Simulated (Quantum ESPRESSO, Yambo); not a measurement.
An input for Yambo 5.3.0 (LiF (Griceite)):

```
HF_and_locXC
gw0
dyson
ppa
em1d
rim_cut
RandQpts= 1000000
RandGvec= 1 RL
EXXRLvcs= 72 Ry
VXCRLvcs= 288 Ry
Chimod= "HARTREE"
% BndsRnXp
 1 | 73 |
%
NGsBlkXp= 15.5 Ry
% LongDrXp
 1 | 1 | 1 |
%
% GbndRnge
 1 | 73 |
%
DysSolver= "n"
ExtendOut
PPAPntXp= 27.21138 eV
% QPkrange
 1 | 16 | 3 | 9 |
%
GfnQPdb= "E < ./gw4_fix/ndb.QP"
```

```sh
OMP_NUM_THREADS=1 mpirun -n 4 yambo -F gw5.in -J gw5,gw1_W -C gw5 > gw5.log
```

The stored states that it reads are on a 6×6×6 mesh. The structure is cubic, space group Fm-3m (No. 225). The conventional cell has a = 4.028 Å, b = 4.028 Å, c = 4.028 Å, α = 90.00°, β = 90.00°, γ = 90.00°. Li has 6 F at 2.01 Å nearest. Nearest to F lie 6 Li at 2.01 Å. Farther neighbours and most contacts between anions are not listed.

Q: How long will it take on 4 MPI ranks of Arm Neoverse V1, shared host, and how much memory?

It took 6 min; on shared hardware allow 3 min to 12 min. Peak host memory was 1.2 GiB.

The screening grows as filled bands × empty bands × pairs of k points, times the square of the screening basis for the matrix.

[Paths, hosts, dates, memory and timing lines, banners, echoed tables and standing remarks are left out of the program output.]

[Logs are printed without paths, hosts, clocks, repeated set-up lines and the standing remarks that a program may print on its own settings, such as how far it seeks lower states.]

[Runs of the session that timed out or met a known fault of the program may be left out.]

[Hosts, paths, dates, database ids (printed as entryN), source tags and the programs' standing remarks are cut or masked in the printed files.]

[This study's Quantum ESPRESSO runs used version 7.5.]
